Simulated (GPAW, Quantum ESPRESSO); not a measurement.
# Core-hole calculation of the P K edge in P (R-3m), part 2 of 2

Do two independent programs agree on the P K edge of P (R-3m)? The same cell and functional are run with XSpectra and with GPAW.

Quantum ESPRESSO 7.5 and GPAW 26.7.0; core-hole supercells, plane-wave PAW LDA.

So far. Step 8 (Spectrum with XCH, P atom 1 (Quantum ESPRESSO)): The total-energy difference is 2148.19 eV. One term is added: -15.84 eV, since the hole is spin-paired here and a spin-polarised one costs that much less in the free atom (computed apart). The photon energy is then 2132.35 eV. The functional leaves an error in such absolute values: in the free atom LDA prices this hole 8.5 eV below PBE (computed apart), and PBE is itself good to a few eV.

This is not the structure that P takes at ambient pressure and room temperature (space group No. 64); it is a model or a phase of other conditions.

### 11. Spectrum without a core hole, P atom 1 (GPAW)

This cheap baseline ignores the attraction of the hole: it shows the absorber's empty states as they are in the ground state. The data set with a hole of occupation 0 only carries the core orbital.

Input file xas.py:

```python
import numpy as np
from ase import Atoms
from ase.parallel import parprint, paropen
from gpaw import GPAW, PW, FermiDirac, Mixer, MixerDif, setup_paths
from gpaw.test import gen
setup_paths.insert(0, '.')
gen('P', name='nch1s', xcname='LDA', corehole=(1, 0, 0), write_xml=True)
from gpaw.mpi import world
world.barrier()

atoms = Atoms('P2',
    cell=[[1.72572518, 0.9963479, 3.12968001],
     [-1.72572518, 0.9963479, 3.12968001],
     [0, -1.99269579, 3.12968001]],
    scaled_positions=[[0.77291975, 0.77291975, 0.77291975],
     [0.22708025, 0.22708025, 0.22708025]],
    pbc=True)
atoms.calc = calc = GPAW(legacy_gpaw=True, mode=PW(500), xc='LDA', setups={0: 'nch1s'},
    kpts={'size': (12, 12, 12), 'gamma': True}, occupations=FermiDirac(0.1),
    charge=0, mixer=Mixer(0.1, 5, 50), maxiter=150,
    convergence={'density': 0.0001}, txt='scf.txt')
energy = atoms.get_potential_energy() + calc.get_reference_energy()
ef = calc.get_fermi_level()
out = dict(energy=energy, fermi=ef, forces=atoms.get_forces().tolist())
parprint(f'all-electron energy {energy:.4f} eV, Fermi level {ef:.4f} eV')
ev = np.array([[calc.get_eigenvalues(k, s) for k in range(len(calc.get_ibz_k_points()))] for s in range(calc.get_number_of_spins())])
out['homo'], out['lumo'], out['counts'] = ev[ev < ef].max(), ev[ev > ef].min(), sorted(set((ev < ef).sum((0, 2)).tolist()))
out['filled'] = (ev[:, 0] < ef).sum(1).tolist()

from ase.units import Ha
from gpaw.xas import dipole_matrix_elements
nb = int(calc.get_number_of_electrons() / 2) + 23
top = nb
nscf = calc.fixed_density(kpts={'size': (11, 11, 11), 'gamma': True},
    convergence={'eigenstates': 1.0}, txt='nscf.txt')
nscf.diagonalize_full_hamiltonian(nbands=nb)
cell = atoms.cell.array
ops = [cell.T @ U.T @ np.linalg.inv(cell.T) for U in nscf.wfs.kd.symmetry.op_scc]
E = np.arange(-25, 34, 0.1)
fwhm = np.interp(E, [4, 25], [0.9, 3.5])
Y, X, zero, highest = 0, 0, 1e9, 1e9
for spin in range(nscf.get_number_of_spins()):
    wfs = nscf.wfs
    A = dipole_matrix_elements(wfs.setups[0])
    eps = np.zeros((wfs.kd.nibzkpts, nb))
    d = np.zeros((3, A.shape[1], wfs.kd.nibzkpts, nb), complex)
    for kpt in wfs.kpt_u:
        if kpt.s == spin and 0 in kpt.P_ani:
            eps[kpt.k] = kpt.eps_n * Ha
            d[:, :, kpt.k] = (kpt.weight * wfs.nspins / 2) ** 0.5 * np.inner(A, kpt.P_ani[0])
    world.sum(eps)
    world.sum(d)
    T = np.einsum('amkn,bmkn->abkn', d, d.conj()).real
    T = sum(np.einsum('ai,ijkn,bj->abkn', R, T, R) for R in ops) / len(ops)
    empty = eps > ef
    zero, highest = min(zero, eps[empty].min()), min(highest, eps[:, top - 1].min())
    lines = [(eps, T, empty)] if spin == 0 else lines + [(eps, T, empty)]
for eps, T, empty in lines:
    f = np.einsum('aakn->akn', T).reshape(3, -1)
    x = eps.ravel() - zero
    w = np.interp(x, E, fwhm) / 2.35482
    g = np.exp(-0.5 * ((E[:, None] - x) / w) ** 2) / (w * (2 * np.pi) ** 0.5)
    Y = Y + (f * empty.ravel()) @ g.T
    X = X + (f * ~empty.ravel()) @ g.T
out.update(E=E.round(2).tolist(), xas=Y.tolist(), xes=X.tolist(), zero=zero, valid=highest - zero, nk=len(eps), nb=nb)
for i in range(0, len(E), 10):
    parprint(f'{E[i]:7.2f}', *(f'{v:10.3e}' for v in Y[:, i]))
import json
with paropen('out.json', 'w') as f:
    json.dump(out, f)
```

On the command line:

```
$ OMP_NUM_THREADS=1 mpirun -n 4 gpaw python xas.py
```

Hardware: 4 MPI ranks of Arm Neoverse V2, shared host.

The P K spectrum, P atom 1, no core hole (energy from the lowest empty level; intensity scaled to a mean of 1 over the first 20 eV; polarised curves are means over the symmetry-equivalent atoms):

| E (eV) | isotropic | ε ⊥ c | ε ∥ c |
| --- | --- | --- | --- |
| -2.0 | 0.00 | 0.00 | 0.00 |
| -1.4 | 0.00 | 0.00 | 0.00 |
| -0.8 | 0.01 | 0.01 | 0.01 |
| -0.2 | 0.21 | 0.22 | 0.21 |
| 0.4 | 0.94 | 1.02 | 0.77 |
| 1.0 | 1.62 | 1.71 | 1.45 |
| 1.6 | 1.62 | 1.57 | 1.74 |
| 2.2 | 1.64 | 1.60 | 1.71 |
| 2.8 | 1.57 | 1.68 | 1.37 |
| 3.4 | 1.53 | 1.63 | 1.34 |
| 4.0 | 1.41 | 1.50 | 1.23 |
| 4.6 | 1.30 | 1.38 | 1.13 |
| 5.2 | 1.36 | 1.39 | 1.28 |
| 5.8 | 1.45 | 1.40 | 1.55 |
| 6.4 | 1.49 | 1.39 | 1.69 |
| 7.0 | 1.35 | 1.27 | 1.51 |
| 7.6 | 1.00 | 0.98 | 1.05 |
| 8.2 | 0.70 | 0.72 | 0.66 |
| 8.8 | 0.58 | 0.62 | 0.50 |
| 9.4 | 0.56 | 0.60 | 0.48 |
| 10.0 | 0.55 | 0.58 | 0.49 |
| 10.6 | 0.58 | 0.60 | 0.55 |
| 11.2 | 0.65 | 0.65 | 0.64 |
| 11.8 | 0.73 | 0.73 | 0.73 |
| 12.4 | 0.81 | 0.81 | 0.79 |
| 13.0 | 0.85 | 0.87 | 0.83 |
| 13.6 | 0.86 | 0.87 | 0.84 |
| 14.2 | 0.83 | 0.84 | 0.80 |
| 14.8 | 0.76 | 0.77 | 0.75 |
| 15.4 | 0.70 | 0.70 | 0.70 |
| 16.0 | 0.68 | 0.68 | 0.68 |
| 16.6 | 0.70 | 0.71 | 0.69 |
| 17.2 | 0.76 | 0.77 | 0.73 |
| 17.8 | 0.83 | 0.84 | 0.79 |
| 18.4 | 0.88 | 0.90 | 0.84 |
| 19.0 | 0.90 | 0.93 | 0.85 |
| 19.6 | 0.89 | 0.93 | 0.82 |
| 20.2 | 0.87 | 0.92 | 0.76 |
| 20.8 | 0.83 | 0.89 | 0.70 |
| 21.4 | 0.78 | 0.85 | 0.65 |
| 22.0 | 0.74 | 0.80 | 0.61 |
| 22.6 | 0.69 | 0.74 | 0.59 |
| 23.2 | 0.66 | 0.70 | 0.58 |
| 23.8 | 0.64 | 0.67 | 0.58 |
| 24.4 | 0.63 | 0.65 | 0.60 |
| 25.0 | 0.64 | 0.64 | 0.63 |
| 25.6 | 0.64 | 0.64 | 0.65 |
| 26.2 | 0.64 | 0.63 | 0.67 |
| 26.8 | 0.64 | 0.62 | 0.67 |
| 27.4 | 0.62 | 0.60 | 0.66 |
| 28.0 | 0.59 | 0.57 | 0.63 |
| 28.6 | 0.55 | 0.53 | 0.59 |
| 29.2 | 0.51 | 0.49 | 0.56 |
| 29.8 | 0.47 | 0.45 | 0.53 |
| 30.4 | 0.45 | 0.41 | 0.52 |

Main maxima below 24 eV (height): 1.2 eV (1.67), 6.3 eV (1.49), 13.4 eV (0.86) and 19.1 eV (0.90). 

The same matrix elements for filled bands give the P K emission of P atom 1 (ground-state approximation; energy from the lowest empty level, largest value 1):

| E (eV) | emission |
| --- | --- |
| -24.00 | 0.00 |
| -23.25 | 0.00 |
| -22.50 | 0.00 |
| -21.75 | 0.00 |
| -21.00 | 0.00 |
| -20.25 | 0.00 |
| -19.50 | 0.00 |
| -18.75 | 0.00 |
| -18.00 | 0.00 |
| -17.25 | 0.00 |
| -16.50 | 0.00 |
| -15.75 | 0.01 |
| -15.00 | 0.03 |
| -14.25 | 0.05 |
| -13.50 | 0.07 |
| -12.75 | 0.07 |
| -12.00 | 0.04 |
| -11.25 | 0.08 |
| -10.50 | 0.14 |
| -9.75 | 0.13 |
| -9.00 | 0.08 |
| -8.25 | 0.12 |
| -7.50 | 0.41 |
| -6.75 | 0.53 |
| -6.00 | 0.66 |
| -5.25 | 0.88 |
| -4.50 | 0.96 |
| -3.75 | 1.00 |
| -3.00 | 0.89 |
| -2.25 | 0.66 |
| -1.50 | 0.52 |
| -0.75 | 0.33 |
| 0.00 | 0.07 |
| 0.75 | 0.00 |
| 1.50 | 0.00 |
| 2.25 | 0.00 |
| 3.00 | 0.00 |

Emission maxima: -10.2 eV (0.15) and -3.6 eV (1.00).

### 12. Supercell without a hole, the energy reference (GPAW)

Total energies of two programs can't be mixed, so the cell and mesh of GPAW's hole run get a reference energy of their own.

Input file scf.py:

```python
import numpy as np
from ase import Atoms
from ase.parallel import parprint, paropen
from gpaw import GPAW, PW, FermiDirac, Mixer, MixerDif, setup_paths
from gpaw.test import gen
setup_paths.insert(0, '.')
gen('P', name='nch1s', xcname='LDA', corehole=(1, 0, 0), write_xml=True)
from gpaw.mpi import world
world.barrier()

atoms = Atoms('P12',
    cell=[[0, 5.97808738, 0],
     [5.17717553, 0.9963479, 3.12968001],
     [5.17717553, -0.9963479, -3.12968001]],
    scaled_positions=[[0.61354012, 0.15937962, 0.84062038],
     [0.61354012, 0.49271296, 0.17395371],
     [0.11354013, 0.32604629, 0.00728704],
     [0.61354012, 0.82604629, 0.50728704],
     [0.11354013, 0.65937962, 0.34062037],
     [0.11354013, 0.99271296, 0.67395371],
     [0.88645988, 0.34062037, 0.65937963],
     [0.88645988, 0.67395371, 0.99271296],
     [0.38645988, 0.50728704, 0.82604629],
     [0.88645988, 0.00728704, 0.32604629],
     [0.38645988, 0.84062037, 0.15937962],
     [0.38645988, 0.17395371, 0.49271296]],
    pbc=True)
atoms.calc = calc = GPAW(legacy_gpaw=True, mode=PW(500), xc='LDA', setups={0: 'nch1s'},
    kpts={'size': (5, 5, 5), 'gamma': True}, occupations=FermiDirac(0.1),
    charge=0, mixer=Mixer(0.1, 5, 50), maxiter=150,
    convergence={'density': 0.0001}, txt='scf.txt')
energy = atoms.get_potential_energy() + calc.get_reference_energy()
ef = calc.get_fermi_level()
out = dict(energy=energy, fermi=ef, forces=atoms.get_forces().tolist())
parprint(f'all-electron energy {energy:.4f} eV, Fermi level {ef:.4f} eV')
ev = np.array([[calc.get_eigenvalues(k, s) for k in range(len(calc.get_ibz_k_points()))] for s in range(calc.get_number_of_spins())])
out['homo'], out['lumo'], out['counts'] = ev[ev < ef].max(), ev[ev > ef].min(), sorted(set((ev < ef).sum((0, 2)).tolist()))
out['filled'] = (ev[:, 0] < ef).sum(1).tolist()
import json
with paropen('out.json', 'w') as f:
    json.dump(out, f)
```

On the command line:

```
$ OMP_NUM_THREADS=1 mpirun -n 4 gpaw python scf.py
```

Reference energy: -111343.544 eV with the cores included.

### 13. Spectrum with XCH, P atom 1 (GPAW)

The holes are 6.0 Å apart. The excited electron is kept in the cell, where it fills the lowest empty states and screens the hole. After the field has converged, empty bands are computed with the density fixed and the dipole matrix elements are summed.

Edit xas.py of step 11 so:

```diff
@@ -6,3 +6,3 @@
 setup_paths.insert(0, '.')
-gen('P', name='nch1s', xcname='LDA', corehole=(1, 0, 0), write_xml=True)
+gen('P', name='fch1s', xcname='LDA', corehole=(1, 0, 1), write_xml=True)
 from gpaw.mpi import world
@@ -10,12 +10,22 @@
 
-atoms = Atoms('P2',
-    cell=[[1.72572518, 0.9963479, 3.12968001],
-     [-1.72572518, 0.9963479, 3.12968001],
-     [0, -1.99269579, 3.12968001]],
-    scaled_positions=[[0.77291975, 0.77291975, 0.77291975],
-     [0.22708025, 0.22708025, 0.22708025]],
+atoms = Atoms('P12',
+    cell=[[0, 5.97808738, 0],
+     [5.17717553, 0.9963479, 3.12968001],
+     [5.17717553, -0.9963479, -3.12968001]],
+    scaled_positions=[[0.61354012, 0.15937962, 0.84062038],
+     [0.61354012, 0.49271296, 0.17395371],
+     [0.11354013, 0.32604629, 0.00728704],
+     [0.61354012, 0.82604629, 0.50728704],
+     [0.11354013, 0.65937962, 0.34062037],
+     [0.11354013, 0.99271296, 0.67395371],
+     [0.88645988, 0.34062037, 0.65937963],
+     [0.88645988, 0.67395371, 0.99271296],
+     [0.38645988, 0.50728704, 0.82604629],
+     [0.88645988, 0.00728704, 0.32604629],
+     [0.38645988, 0.84062037, 0.15937962],
+     [0.38645988, 0.17395371, 0.49271296]],
     pbc=True)
-atoms.calc = calc = GPAW(legacy_gpaw=True, mode=PW(500), xc='LDA', setups={0: 'nch1s'},
-    kpts={'size': (12, 12, 12), 'gamma': True}, occupations=FermiDirac(0.1),
-    charge=0, mixer=Mixer(0.1, 5, 50), maxiter=150,
+atoms.calc = calc = GPAW(legacy_gpaw=True, mode=PW(500), xc='LDA', setups={0: 'fch1s'},
+    kpts={'size': (5, 5, 5), 'gamma': True}, occupations=FermiDirac(0.1),
+    charge=-1, mixer=Mixer(0.1, 5, 50), maxiter=150,
     convergence={'density': 0.0001}, txt='scf.txt')
@@ -31,10 +41,9 @@
 from gpaw.xas import dipole_matrix_elements
-nb = int(calc.get_number_of_electrons() / 2) + 23
-top = nb
-nscf = calc.fixed_density(kpts={'size': (11, 11, 11), 'gamma': True},
-    convergence={'eigenstates': 1.0}, txt='nscf.txt')
-nscf.diagonalize_full_hamiltonian(nbands=nb)
+nb = int(calc.get_number_of_electrons() / 2) + 118
+top, nb = nb, nb + 8 + nb // 12
+nscf = calc.fixed_density(kpts={'size': (6, 6, 6), 'gamma': True}, nbands=nb,
+    convergence={'bands': top, 'eigenstates': 1e-5}, maxiter=60, txt='nscf.txt')
 cell = atoms.cell.array
 ops = [cell.T @ U.T @ np.linalg.inv(cell.T) for U in nscf.wfs.kd.symmetry.op_scc]
-E = np.arange(-25, 34, 0.1)
+E = np.arange(-6, 34, 0.1)
 fwhm = np.interp(E, [4, 25], [0.9, 3.5])
```

On the command line:

```
$ OMP_NUM_THREADS=1 mpirun -n 4 gpaw python xas.py
```

The P K spectrum, P atom 1, excited-electron core hole (neutral cell) (energy from the lowest empty level; intensity scaled to a mean of 1 over the first 20 eV; polarised curves are means over the symmetry-equivalent atoms):

| E (eV) | isotropic | ε ⊥ c | ε ∥ c |
| --- | --- | --- | --- |
| -2.0 | 0.00 | 0.00 | 0.00 |
| -1.4 | 0.00 | 0.00 | 0.00 |
| -0.8 | 0.05 | 0.05 | 0.05 |
| -0.2 | 0.85 | 0.91 | 0.74 |
| 0.4 | 2.43 | 2.63 | 2.02 |
| 1.0 | 2.55 | 2.68 | 2.30 |
| 1.6 | 1.85 | 1.87 | 1.81 |
| 2.2 | 1.63 | 1.75 | 1.38 |
| 2.8 | 1.46 | 1.58 | 1.21 |
| 3.4 | 1.26 | 1.31 | 1.15 |
| 4.0 | 1.18 | 1.24 | 1.06 |
| 4.6 | 1.24 | 1.25 | 1.22 |
| 5.2 | 1.24 | 1.18 | 1.36 |
| 5.8 | 1.17 | 1.08 | 1.35 |
| 6.4 | 1.08 | 1.00 | 1.23 |
| 7.0 | 0.87 | 0.85 | 0.90 |
| 7.6 | 0.61 | 0.64 | 0.57 |
| 8.2 | 0.47 | 0.51 | 0.39 |
| 8.8 | 0.46 | 0.50 | 0.37 |
| 9.4 | 0.49 | 0.53 | 0.42 |
| 10.0 | 0.54 | 0.57 | 0.49 |
| 10.6 | 0.61 | 0.63 | 0.58 |
| 11.2 | 0.70 | 0.71 | 0.70 |
| 11.8 | 0.79 | 0.79 | 0.80 |
| 12.4 | 0.84 | 0.85 | 0.83 |
| 13.0 | 0.85 | 0.86 | 0.82 |
| 13.6 | 0.82 | 0.84 | 0.79 |
| 14.2 | 0.77 | 0.78 | 0.75 |
| 14.8 | 0.71 | 0.71 | 0.70 |
| 15.4 | 0.68 | 0.69 | 0.68 |
| 16.0 | 0.70 | 0.71 | 0.68 |
| 16.6 | 0.76 | 0.78 | 0.72 |
| 17.2 | 0.82 | 0.85 | 0.77 |
| 17.8 | 0.87 | 0.90 | 0.82 |
| 18.4 | 0.89 | 0.92 | 0.83 |
| 19.0 | 0.87 | 0.90 | 0.80 |
| 19.6 | 0.82 | 0.86 | 0.74 |
| 20.2 | 0.77 | 0.82 | 0.68 |
| 20.8 | 0.73 | 0.78 | 0.63 |
| 21.4 | 0.69 | 0.73 | 0.60 |
| 22.0 | 0.65 | 0.69 | 0.59 |
| 22.6 | 0.62 | 0.64 | 0.59 |
| 23.2 | 0.61 | 0.61 | 0.60 |
| 23.8 | 0.60 | 0.60 | 0.62 |
| 24.4 | 0.61 | 0.59 | 0.65 |
| 25.0 | 0.62 | 0.59 | 0.67 |
| 25.6 | 0.63 | 0.59 | 0.69 |
| 26.2 | 0.63 | 0.59 | 0.70 |
| 26.8 | 0.61 | 0.58 | 0.69 |

Main maxima below 24 eV (height): 0.7 eV (2.69), 4.9 eV (1.26), 12.8 eV (0.85) and 18.3 eV (0.89). 

The total-energy difference is 2147.88 eV. With the free-atom term of -15.84 eV for this edge, the photon energy is 2132.04 eV.

### 14. The two programs side by side

The line shapes differ (Lorentzian half width 0.4 eV up to 4 eV, rising linearly to 1.75 eV at 25 eV (not a setting of the program: the run's 0.4 eV curve was folded afterwards with a further Lorentzian above 4 eV), against Gaussian full width 0.9 eV up to 4 eV, rising linearly to 3.5 eV at 25 eV), so both get a further Gaussian of 1.5 eV full width before they are compared; the Lorentzian tails remain.

| E (eV) | XSpectra | GPAW |
| --- | --- | --- |
| -2.00 | 0.15 | 0.01 |
| -1.25 | 0.31 | 0.13 |
| -0.50 | 0.78 | 0.70 |
| 0.25 | 1.51 | 1.70 |
| 1.00 | 1.86 | 2.16 |
| 1.75 | 1.74 | 1.89 |
| 2.50 | 1.54 | 1.56 |
| 3.25 | 1.39 | 1.34 |
| 4.00 | 1.30 | 1.24 |
| 4.75 | 1.25 | 1.22 |
| 5.50 | 1.17 | 1.18 |
| 6.25 | 1.05 | 1.06 |
| 7.00 | 0.88 | 0.85 |
| 7.75 | 0.72 | 0.62 |
| 8.50 | 0.63 | 0.50 |
| 9.25 | 0.62 | 0.50 |
| 10.00 | 0.65 | 0.55 |
| 10.75 | 0.71 | 0.64 |
| 11.50 | 0.77 | 0.74 |
| 12.25 | 0.82 | 0.81 |
| 13.00 | 0.83 | 0.83 |
| 13.75 | 0.81 | 0.80 |
| 14.50 | 0.78 | 0.74 |
| 15.25 | 0.76 | 0.71 |
| 16.00 | 0.77 | 0.72 |
| 16.75 | 0.80 | 0.78 |
| 17.50 | 0.83 | 0.84 |
| 18.25 | 0.84 | 0.87 |
| 19.00 | 0.82 | 0.85 |
| 19.75 | 0.78 | 0.81 |
| 20.50 | 0.75 | 0.75 |
| 21.25 | 0.71 | 0.70 |
| 22.00 | 0.68 | 0.66 |
| 22.75 | 0.65 | 0.63 |
| 23.50 | 0.64 | 0.61 |
| 24.25 | 0.63 | 0.61 |
| 25.00 | 0.63 | 0.62 |
| 25.75 | 0.63 | 0.62 |
| 26.50 | 0.62 | 0.62 |

|  | XSpectra | GPAW |
| --- | --- | --- |
| k mesh of the spectrum | 5×6×6 | 6×6×6 |
| cutoff (eV) | 544 | 500 |
| highest intensity below 16 eV after the common broadening, eV (height) | 1.1 (1.87) | 1.0 (2.16) |
| zero, corrected photon energy (eV) | 2132.3 | 2132.0 |
| core time, hole field and spectrum | 17 min | – |

### 15. With and without the hole

XSpectra's curves. Both curves are counted from their own zero, so only the shift of weight within the empty states shows.

| E (eV) | no hole | XCH |
| --- | --- | --- |
| -2.0 | 0.07 | 0.11 |
| -1.0 | 0.14 | 0.25 |
| 0.0 | 0.53 | 1.30 |
| 1.0 | 1.39 | 2.05 |
| 2.0 | 1.43 | 1.59 |
| 3.0 | 1.50 | 1.35 |
| 4.0 | 1.33 | 1.21 |
| 5.0 | 1.28 | 1.26 |
| 6.0 | 1.47 | 1.13 |
| 7.0 | 1.27 | 0.89 |
| 8.0 | 0.90 | 0.58 |
| 9.0 | 0.63 | 0.54 |
| 10.0 | 0.64 | 0.61 |
| 11.0 | 0.64 | 0.69 |
| 12.0 | 0.85 | 0.88 |
| 13.0 | 0.85 | 0.89 |
| 14.0 | 0.93 | 0.85 |
| 15.0 | 0.76 | 0.71 |
| 16.0 | 0.71 | 0.72 |
| 17.0 | 0.73 | 0.87 |
| 18.0 | 0.97 | 0.99 |
| 19.0 | 0.98 | 0.92 |
| 20.0 | 0.91 | 0.81 |
| 21.0 | 0.89 | 0.77 |
| 22.0 | 0.77 | 0.69 |
| 23.0 | 0.70 | 0.63 |
| 24.0 | 0.64 | 0.64 |
| 25.0 | 0.70 | 0.70 |
| 26.0 | 0.75 | 0.73 |
| 27.0 | 0.68 | 0.64 |
| 28.0 | 0.64 | 0.60 |
| 29.0 | 0.54 | 0.52 |
| 30.0 | 0.49 | 0.50 |
| 31.0 | 0.43 | 0.50 |
| 32.0 | 0.50 | 0.68 |

With each curve scaled to its own mean, the area from −2 to 6 eV with the hole is 9.6 against 8.4, and the centre of weight from −1 to 20 eV moves by -0.5 eV (first and strongest maxima below 20 eV: 1.2 eV (1.46), 2.5 eV (1.54) and 6.0 eV (1.47) without the hole, 0.7 eV (2.15), 5.0 eV (1.27) and 18.2 eV (1.00) with it); the shape changes all the same, by 26 % r.m.s.

### 16. What came out

| Property | Result |
| --- | --- |
| absorber and edge | P K, atom 1 of the ground-state input (counted from 1) |
| surroundings | 3 P at 2.29 Å (pyramidal, site symmetry 3m) |
| highest intensity below 16 eV (XSpectra, narrow line) | 0.7 eV above the zero, height 2.15 |
| photon energy of the zero, with the added terms | 2132.3 eV (raw 2148.2 eV; LDA puts this hole about 8 eV below PBE, itself good to a few eV) |

What this shows: The two programs agree closely: 10 % r.m.s. remains over the first 14 eV after a relative shift of 0.0 eV, and their photon-energy zeros differ by 0.3 eV. What differs may come from the PAW partial waves, meshes, cutoffs and line shapes. In XSpectra the P K edge of atom 1, with 3 P at 2.29 Å (pyramidal, site symmetry 3m), has its highest intensity of the first 16 eV at 0.7 eV above the zero, near 2133 eV in photon energy (LDA puts this hole about 8 eV below PBE, itself good to a few eV), 2.2 times the mean level of the first 20 eV (Lorentzian half width 0.4 eV). In XSpectra: With each curve scaled to its own mean, the area from −2 to 6 eV with the hole is 9.6 against 8.4, and the centre of weight from −1 to 20 eV moves by -0.5 eV (first and strongest maxima below 20 eV: 1.2 eV (1.46), 2.5 eV (1.54) and 6.0 eV (1.47) without the hole, 0.7 eV (2.15), 5.0 eV (1.27) and 18.2 eV (1.00) with it); the shape changes all the same, by 26 % r.m.s. In GPAW: With each curve scaled to its own mean, the area from −2 to 6 eV with the hole is 10.0 against 8.7, and the centre of weight from −1 to 20 eV moves by -0.6 eV: the hole pulls the absorber's empty states down. In XSpectra, at the P K edge of atom 1 polarisation matters most near 0.4 eV, where the curves differ by 0.5 on this scale. 3 further runs of this session are left out of this account as redundant. The unit cell's mesh shows no gap over 0.35 eV. That is right for a metallic compound; for a small-gap or correlated insulator it would be the fault of the functional or of the assumed magnetic order, and the hole would be screened too well. The holes are only 6.0 Å apart, so the shape is probably not converged with cell size; no larger cell was run here. The structure is a computed Materials Project entry and may be a hypothetical form.

[Logs are printed without paths, hosts, clocks, repeated set-up lines and the standing remarks that a program may print on its own settings, such as how far it seeks lower states.]

[Hosts, paths, dates, database ids (printed as entryN), source tags and the programs' standing remarks are cut or masked in the printed files.]

[Lists of maxima count a maximum above −3 eV only where it reaches 4 % of the highest in the window and stands out from its surroundings by 2 % of it (1.5 % where it reaches 55 %); shoulders and weaker maxima are passed over, and of the rest the first, up to two pre-edge ones and the few strongest are named.]
